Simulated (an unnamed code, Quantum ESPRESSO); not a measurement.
## H (I4/mmm): third-order response

Which lines does H (I4/mmm) show in Raman and infrared spectra?

Program: Quantum ESPRESSO 8.0 development, patched. Level of theory: DFT LDA, scalar-relativistic, plane waves, PseudoDojo norm-conserving pseudopotentials. Results are calculated unless marked as measured.

## 1. Starting point

The structure is tetragonal, space group I4/mmm (No. 139). The conventional cell has a = 3.383 Å, b = 3.383 Å, c = 4.117 Å, α = 90.00°, β = 90.00°, γ = 90.00°. Nearest to H lie 1 H at 0.74 Å.

## 2. A first look

A cheap run with smearing and empty bands tells whether the crystal has a gap, which decides between fixed occupations and smearing later on.

probe.in reads:

```
&CONTROL
  calculation = 'scf'
  prefix      = 'x'
  outdir      = './tmp'
  pseudo_dir  = './pseudo'
  tprnfor     = .true.
  tstress     = .true.
  verbosity   = 'high'
/
&SYSTEM
  ibrav       = 0
  nat         = 2
  ntyp        = 1
  ecutwfc     = 74.0
  occupations = 'smearing'
  smearing    = 'gaussian'
  degauss     = 0.01
/
&ELECTRONS
  conv_thr         = 1.0d-07
  mixing_beta      = 0.7
  electron_maxstep = 100
/
ATOMIC_SPECIES
 H       1.0080  H.upf
CELL_PARAMETERS angstrom
    -1.691534470    1.691534470    2.058473990
     1.691534470   -1.691534470    2.058473990
     1.691534470    1.691534470   -2.058473990
ATOMIC_POSITIONS crystal
 H      0.909862290   0.909862290   0.000000000
 H      0.090137710   0.090137710   0.000000000
K_POINTS automatic
 8 8 8 0 0 0
```

Run with:

```sh
$ OMP_NUM_THREADS=1 mpirun -n 4 pw.x -nk 4 -in probe.in > probe.out
```

The program printed:

```text
[banners, grids, parts of the stress and lines that vanish by symmetry left out]
Program PWSCF v.8.0dev
     Message from routine setup:
     using ibrav=0 with symmetry is DISCOURAGED, use correct ibrav instead
[...]
kinetic-energy cutoff     =      74.0000  Ry
     charge density cutoff     =     296.0000  Ry
     scf convergence threshold =      1.0E-07
[...]
Exchange-correlation= SLA-PW-NOGX-NOGC
                           (   1   4   0   0   0   0   0)
[...]
16 Sym. Ops., with inversion, found
[...]
(     0          1          0      )
                  (     0          0          1      )
[...]
( -0.0000000  1.0000000 -0.0000000 )
                  ( -0.0000000 -0.0000000  1.0000000 )
[...]
(     1          0          0      )
                  (    -1         -1         -1      )
[...]
( -0.0000000  0.0000000 -1.0000000 )
[...]
(    -1         -1         -1      )
                  (     0          1          0      )
[...]
( -1.0000000 -0.0000000  0.0000000 )
                  (  0.0000000  0.0000000 -1.0000000 )
[...]
number of k points=    59  Gaussian smearing, width (Ry)=  0.0100
[...]
End of self-consistent calculation
[...]
the Fermi energy is    -4.5565 ev
!    total energy              =      -2.28029613 Ry
[...]
convergence has been achieved in   4 iterations
[...]
atom    1 type  1   force =    -0.00000000    0.00000000   -0.03566148
     atom    2 type  1   force =     0.00000000   -0.00000000    0.03566148
[...]
Total force =     0.050433     Total SCF correction =     0.000072
[...]
total   stress  (Ry/bohr**3)                   (kbar)     P=        8.33
[...]
XML data file, charge density, pseudopotentials, collected wavefunctions

   JOB DONE.
```

Run time: 2.9 s. Hardware: 4 MPI ranks of Arm Neoverse N1, shared host; 11 s of CPU time.

This step gave:

* volume per atom: 11.78 Å³
* pressure: 0.8333 GPa
* gap on the k-mesh: 8.312 eV

A gap of 8.3 eV opens on this mesh, so the crystal is taken as an insulator; the start stands at 0.83 GPa.

## 3. Relaxing the cell and atoms

The harmonic expansion starts where the forces on the atoms vanish, and stress shifts the frequencies, so cell and atoms are relaxed with tight thresholds.

relax.in reads:

```
&CONTROL
  calculation   = 'vc-relax'
  prefix        = 'x'
  outdir        = './tmp'
  pseudo_dir    = './pseudo'
  tprnfor       = .true.
  tstress       = .true.
  forc_conv_thr = 2.0d-05
  etot_conv_thr = 1.0d-07
  nstep         = 40
/
&SYSTEM
  ibrav       = 0
  nat         = 2
  ntyp        = 1
  ecutwfc     = 74.0
  occupations = 'fixed'
  nbnd        = 3
/
&ELECTRONS
  conv_thr         = 1.0d-11
  mixing_beta      = 0.7
  electron_maxstep = 100
/
&IONS
/
&CELL
  press_conv_thr = 0.2
/
ATOMIC_SPECIES
 H       1.0080  H.upf
CELL_PARAMETERS angstrom
    -1.691534470    1.691534470    2.058473990
     1.691534470   -1.691534470    2.058473990
     1.691534470    1.691534470   -2.058473990
ATOMIC_POSITIONS crystal
 H      0.909862290   0.909862290   0.000000000
 H      0.090137710   0.090137710   0.000000000
K_POINTS automatic
 10 10 10 0 0 0
```

Run with:

```sh
$ OMP_NUM_THREADS=1 mpirun -n 4 pw.x -nk 4 -in relax.in > relax.out
```

The program printed:

```text
[banners, grids, parts of the stress and lines that vanish by symmetry left out]
[banner, memory and clock lines left out]
Program PWSCF v.8.0dev

[...]
kinetic-energy cutoff     =      74.0000  Ry
     charge density cutoff     =     296.0000  Ry
     scf convergence threshold =      1.0E-11
[...]
energy convergence thresh.=      1.0E-07
     force convergence thresh. =      2.0E-05
     press convergence thresh. =      2.0E-01
     Exchange-correlation= SLA-PW-NOGX-NOGC
                           (   1   4   0   0   0   0   0)
[...]
16 Sym. Ops., with inversion, found
[...]
number of k points=   102
[...]
End of self-consistent calculation
[...]
highest occupied, lowest unoccupied level (ev):    -7.8360    0.4749
!    total energy              =      -2.28029617 Ry
[...]
convergence has been achieved in   6 iterations
[...]
atom    1 type  1   force =     0.00000000    0.00000000   -0.03572298
     atom    2 type  1   force =    -0.00000000   -0.00000000    0.03572298
     Total force =     0.050520     Total SCF correction =     0.000000
[...]
total   stress  (Ry/bohr**3)                   (kbar)     P=        8.26
[...]
number of bfgs steps    =   0
[...]
CELL_PARAMETERS (angstrom)
[...]
ATOMIC_POSITIONS (crystal)
H                0.9052705910        0.9052705910       -0.0000000000
H                0.0947294090        0.0947294090       -0.0000000000
[...]
New effective cutoffs (rho, wfc):  296.32   74.18
[...]
End of self-consistent calculation
[...]
highest occupied, lowest unoccupied level (ev):    -7.5585    0.3097
!    total energy              =      -2.28087279 Ry
[...]
convergence has been achieved in   5 iterations
[...]
atom    1 type  1   force =     0.00000000    0.00000000    0.01841645
     atom    2 type  1   force =    -0.00000000   -0.00000000   -0.01841645
     Total force =     0.026045     Total SCF correction =     0.000001
[...]
total   stress  (Ry/bohr**3)                   (kbar)     P=      -15.95
[...]
number of bfgs steps    =   1
[...]
CELL_PARAMETERS (angstrom)
[...]
ATOMIC_POSITIONS (crystal)
H                0.9067704536        0.9067704536       -0.0000000000
H                0.0932295464        0.0932295464       -0.0000000000
[...]
New effective cutoffs (rho, wfc):  296.84   74.31
[...]
End of self-consistent calculation
[...]
highest occupied, lowest unoccupied level (ev):    -7.6423    0.3720
!    total energy              =      -2.28119537 Ry
[...]
convergence has been achieved in   5 iterations
[...]
atom    1 type  1   force =    -0.00000000   -0.00000000    0.00103086
     atom    2 type  1   force =     0.00000000    0.00000000   -0.00103086
     Total force =     0.001458     Total SCF correction =     0.000000
[...]
total   stress  (Ry/bohr**3)                   (kbar)     P=       -7.90
[...]
number of bfgs steps    =   2
[...]
CELL_PARAMETERS (angstrom)
[...]
ATOMIC_POSITIONS (crystal)
[...]
New effective cutoffs (rho, wfc):  297.74   74.54
[...]
End of self-consistent calculation
[...]
highest occupied, lowest unoccupied level (ev):    -7.6417    0.3847
!    total energy              =      -2.28123111 Ry
[...]
atom    1 type  1   force =     0.00000000    0.00000000    0.00055712
     atom    2 type  1   force =    -0.00000000   -0.00000000   -0.00055712
     Total force =     0.000788     Total SCF correction =     0.000000
[...]
total   stress  (Ry/bohr**3)                   (kbar)     P=       -0.51
[...]
number of bfgs steps    =  26
[...]
highest occupied, lowest unoccupied level (ev):    -6.1321    1.0664
!    total energy              =      -2.28351746 Ry
[...]
convergence has been achieved in   4 iterations
[...]
atom    1 type  1   force =     0.00000000    0.00000000    0.00043648
     atom    2 type  1   force =    -0.00000000   -0.00000000   -0.00043648
     Total force =     0.000617     Total SCF correction =     0.000000
[...]
total   stress  (Ry/bohr**3)                   (kbar)     P=       -0.40
[...]
number of bfgs steps    =  27
[...]
highest occupied, lowest unoccupied level (ev):    -6.1265    1.0670
!    total energy              =      -2.28351764 Ry
[...]
convergence has been achieved in   4 iterations
[...]
atom    1 type  1   force =     0.00000000    0.00000000    0.00028516
     atom    2 type  1   force =    -0.00000000   -0.00000000   -0.00028516
     Total force =     0.000403     Total SCF correction =     0.000000
[...]
total   stress  (Ry/bohr**3)                   (kbar)     P=       -0.26
[...]
number of bfgs steps    =  28
[...]
New effective cutoffs (rho, wfc):  427.93  107.10
[...]
highest occupied, lowest unoccupied level (ev):    -6.1182    1.0680
!    total energy              =      -2.28351777 Ry
[...]
convergence has been achieved in   4 iterations
[...]
Total force =     0.000088     Total SCF correction =     0.000000
[...]
total   stress  (Ry/bohr**3)                   (kbar)     P=       -0.06
[...]
number of bfgs steps    =  29
[...]
CELL_PARAMETERS (angstrom)
[...]
ATOMIC_POSITIONS (crystal)
[...]
New effective cutoffs (rho, wfc):  427.88  107.09
[...]
End of self-consistent calculation
[...]
highest occupied, lowest unoccupied level (ev):    -6.1160    1.0682
!    total energy              =      -2.28351777 Ry
[...]
convergence has been achieved in   4 iterations
[...]
Total force =     0.000000     Total SCF correction =     0.000000
[...]
total   stress  (Ry/bohr**3)                   (kbar)     P=        0.00
[...]
bfgs converged in  31 scf cycles and  30 bfgs steps
[...]
End of BFGS Geometry Optimization
     Final enthalpy           =      -2.2835177740 Ry
     File ./tmp/x.bfgs deleted, as requested
[...]
CELL_PARAMETERS (angstrom)
[...]
ATOMIC_POSITIONS (crystal)
H                0.9001808384        0.9001808384        0.0000000000
H                0.0998191616        0.0998191616       -0.0000000000
[...]
Final scf calculation at the relaxed structure.
[...]
kinetic-energy cutoff     =      74.0000  Ry
     charge density cutoff     =     296.0000  Ry
     scf convergence threshold =      1.3E-13
[...]
press convergence thresh. =      2.0E-01
     Exchange-correlation= SLA-PW-NOGX-NOGC
                           (   1   4   0   0   0   0   0)
[...]
16 Sym. Ops., with inversion, found
[...]
number of k points=   102
[...]
End of self-consistent calculation
[...]
highest occupied, lowest unoccupied level (ev):    -6.1158    1.0683
!    total energy              =      -2.28349379 Ry
[...]
convergence has been achieved in   7 iterations
[...]
atom    1 type  1   force =    -0.00000000   -0.00000000   -0.00000752
     atom    2 type  1   force =     0.00000000    0.00000000    0.00000752
     Total force =     0.000011     Total SCF correction =     0.000000
[...]
total   stress  (Ry/bohr**3)                   (kbar)     P=       -0.30
[...]
XML data file, charge density, pseudopotentials, collected wavefunctions
```

It took 63 s on 4 MPI ranks; 4.2 min of CPU time.

Relaxation path (22 of 32):

```csv
step,energy less that of the first step (eV),largest force (eV/Å),pressure (GPa),volume (Å³)
1,0.0000,0.9185,0.83,23.56
2,-0.0078,0.4735,-1.59,23.66
4,-0.0127,0.0390,-0.67,23.43
5,-0.0134,0.0835,-0.60,23.27
7,-0.0157,0.1687,-0.44,22.70
8,-0.0178,0.2192,-0.34,22.20
10,-0.0250,0.3585,-0.01,20.39
11,-0.0305,0.4601,0.34,18.86
13,-0.0381,0.5646,1.35,15.62
14,-0.0409,0.3711,1.04,15.18
16,-0.0432,0.0105,0.00,15.26
17,-0.0432,0.0177,-0.03,15.27
19,-0.0433,0.0309,-0.07,15.28
20,-0.0433,0.0377,-0.09,15.28
22,-0.0434,0.0516,-0.14,15.30
23,-0.0436,0.0564,-0.15,15.30
25,-0.0438,0.0386,-0.12,15.30
26,-0.0438,0.0243,-0.08,15.29
28,-0.0438,0.0112,-0.04,15.27
29,-0.0438,0.0073,-0.03,15.26
31,-0.0438,0.0000,0.00,15.25
32,-0.0435,0.0002,-0.03,15.25
```

```csv
cell as run,before,after,change
a (Å),3.156,2.770,-12.2 %
b (Å),3.156,2.770,-12.2 %
c (Å),3.156,2.770,-12.2 %
α (°),115.18,119.00,+3.3 %
β (°),115.18,119.00,+3.3 %
γ (°),98.58,91.74,-6.9 %
volume (Å³/atom),11.78,7.62,-35.3 %
```

The atoms that moved most (Å, as changes of fractional coordinates times the final cell):

```csv
atom,dx,dy,dz,length
H1,0.000,0.000,-0.037,0.037
H2,0.000,0.000,0.037,0.037
```

The relaxed structure:

```cif
data_structure
_symmetry_space_group_name_H-M 'P 1'
_symmetry_Int_Tables_number 1
_cell_length_a 2.7700
_cell_length_b 2.7700
_cell_length_c 2.7700
_cell_angle_alpha 118.999
_cell_angle_beta 118.999
_cell_angle_gamma 91.742
_cell_volume 15.25
loop_
_atom_site_label
_atom_site_type_symbol
_atom_site_fract_x
_atom_site_fract_y
_atom_site_fract_z
_atom_site_occupancy
H1 H 0.90018 0.90018 0.00000 1
H2 H 0.09982 0.09982 0.00000 1
```

The last row of the table of steps is pw.x's closing run on a basis chosen anew for the final cell, so its energy can jump.

This step gave:

| Quantity | Value |
| --- | --- |
| volume per atom | 7.624 Å³ |
| pressure | -0.03 GPa |
| gap on the k-mesh | 7.184 eV |

The volume changes by -35.3 % from the cell with which this run began.

## 4. Self-consistent run for the response

The response is built on this ground state, so it is converged far tighter than an energy would need. With a gap, occupations are fixed, which also allows the response to an electric field.

scf.in reads:

```
&CONTROL
  calculation = 'scf'
  prefix      = 'x'
  outdir      = './tmp'
  pseudo_dir  = './pseudo'
  tprnfor     = .true.
  tstress     = .true.
/
&SYSTEM
  ibrav       = 0
  nat         = 2
  ntyp        = 1
  ecutwfc     = 74.0
  occupations = 'fixed'
  nbnd        = 3
/
&ELECTRONS
  conv_thr         = 1.0d-12
  mixing_beta      = 0.7
  electron_maxstep = 100
/
ATOMIC_SPECIES
 H       1.0080  H.upf
CELL_PARAMETERS angstrom
    -1.405886566    1.405886566    1.928668408
     1.405886566   -1.405886566    1.928668408
     1.405886566    1.405886566   -1.928668408
ATOMIC_POSITIONS crystal
 H      0.900180838   0.900180838   0.000000000
 H      0.099819162   0.099819162   0.000000000
K_POINTS automatic
 12 12 12 0 0 0
```

Run with:

```sh
$ OMP_NUM_THREADS=1 mpirun -n 4 pw.x -nk 4 -in scf.in > scf.out
```

The program printed:

```text
[banners, grids, parts of the stress and lines that vanish by symmetry left out]
[banner, memory and clock lines left out]
Program PWSCF v.8.0dev

[...]
kinetic-energy cutoff     =      74.0000  Ry
     charge density cutoff     =     296.0000  Ry
     scf convergence threshold =      1.0E-12
[...]
Exchange-correlation= SLA-PW-NOGX-NOGC
                           (   1   4   0   0   0   0   0)
[...]
16 Sym. Ops., with inversion, found
[...]
number of k points=   163
[...]
End of self-consistent calculation
[...]
highest occupied, lowest unoccupied level (ev):    -6.1158    1.0683
!    total energy              =      -2.28349383 Ry
[...]
convergence has been achieved in   7 iterations
[...]
atom    1 type  1   force =    -0.00000000    0.00000000   -0.00000768
     atom    2 type  1   force =     0.00000000   -0.00000000    0.00000768
     Total force =     0.000011     Total SCF correction =     0.000000
[...]
total   stress  (Ry/bohr**3)                   (kbar)     P=       -0.30
[...]
XML data file, charge density, pseudopotentials, collected wavefunctions
```

It took 3.8 s on 4 MPI ranks; 15 s of CPU time.

The cell stands at -0.03 GPa, close enough for phonons.

(Part 1 of 3 ends here.)

[Host names and launcher messages were left out of these logs when they were recorded.]

[Logs are printed without paths, hosts, clocks, repeated set-up lines and the standing remarks that a program may print on its own settings, such as how far it seeks lower states.]

[Hosts, paths, dates, database ids (printed as entryN), source tags and the programs' standing remarks are cut or masked in the printed files.]
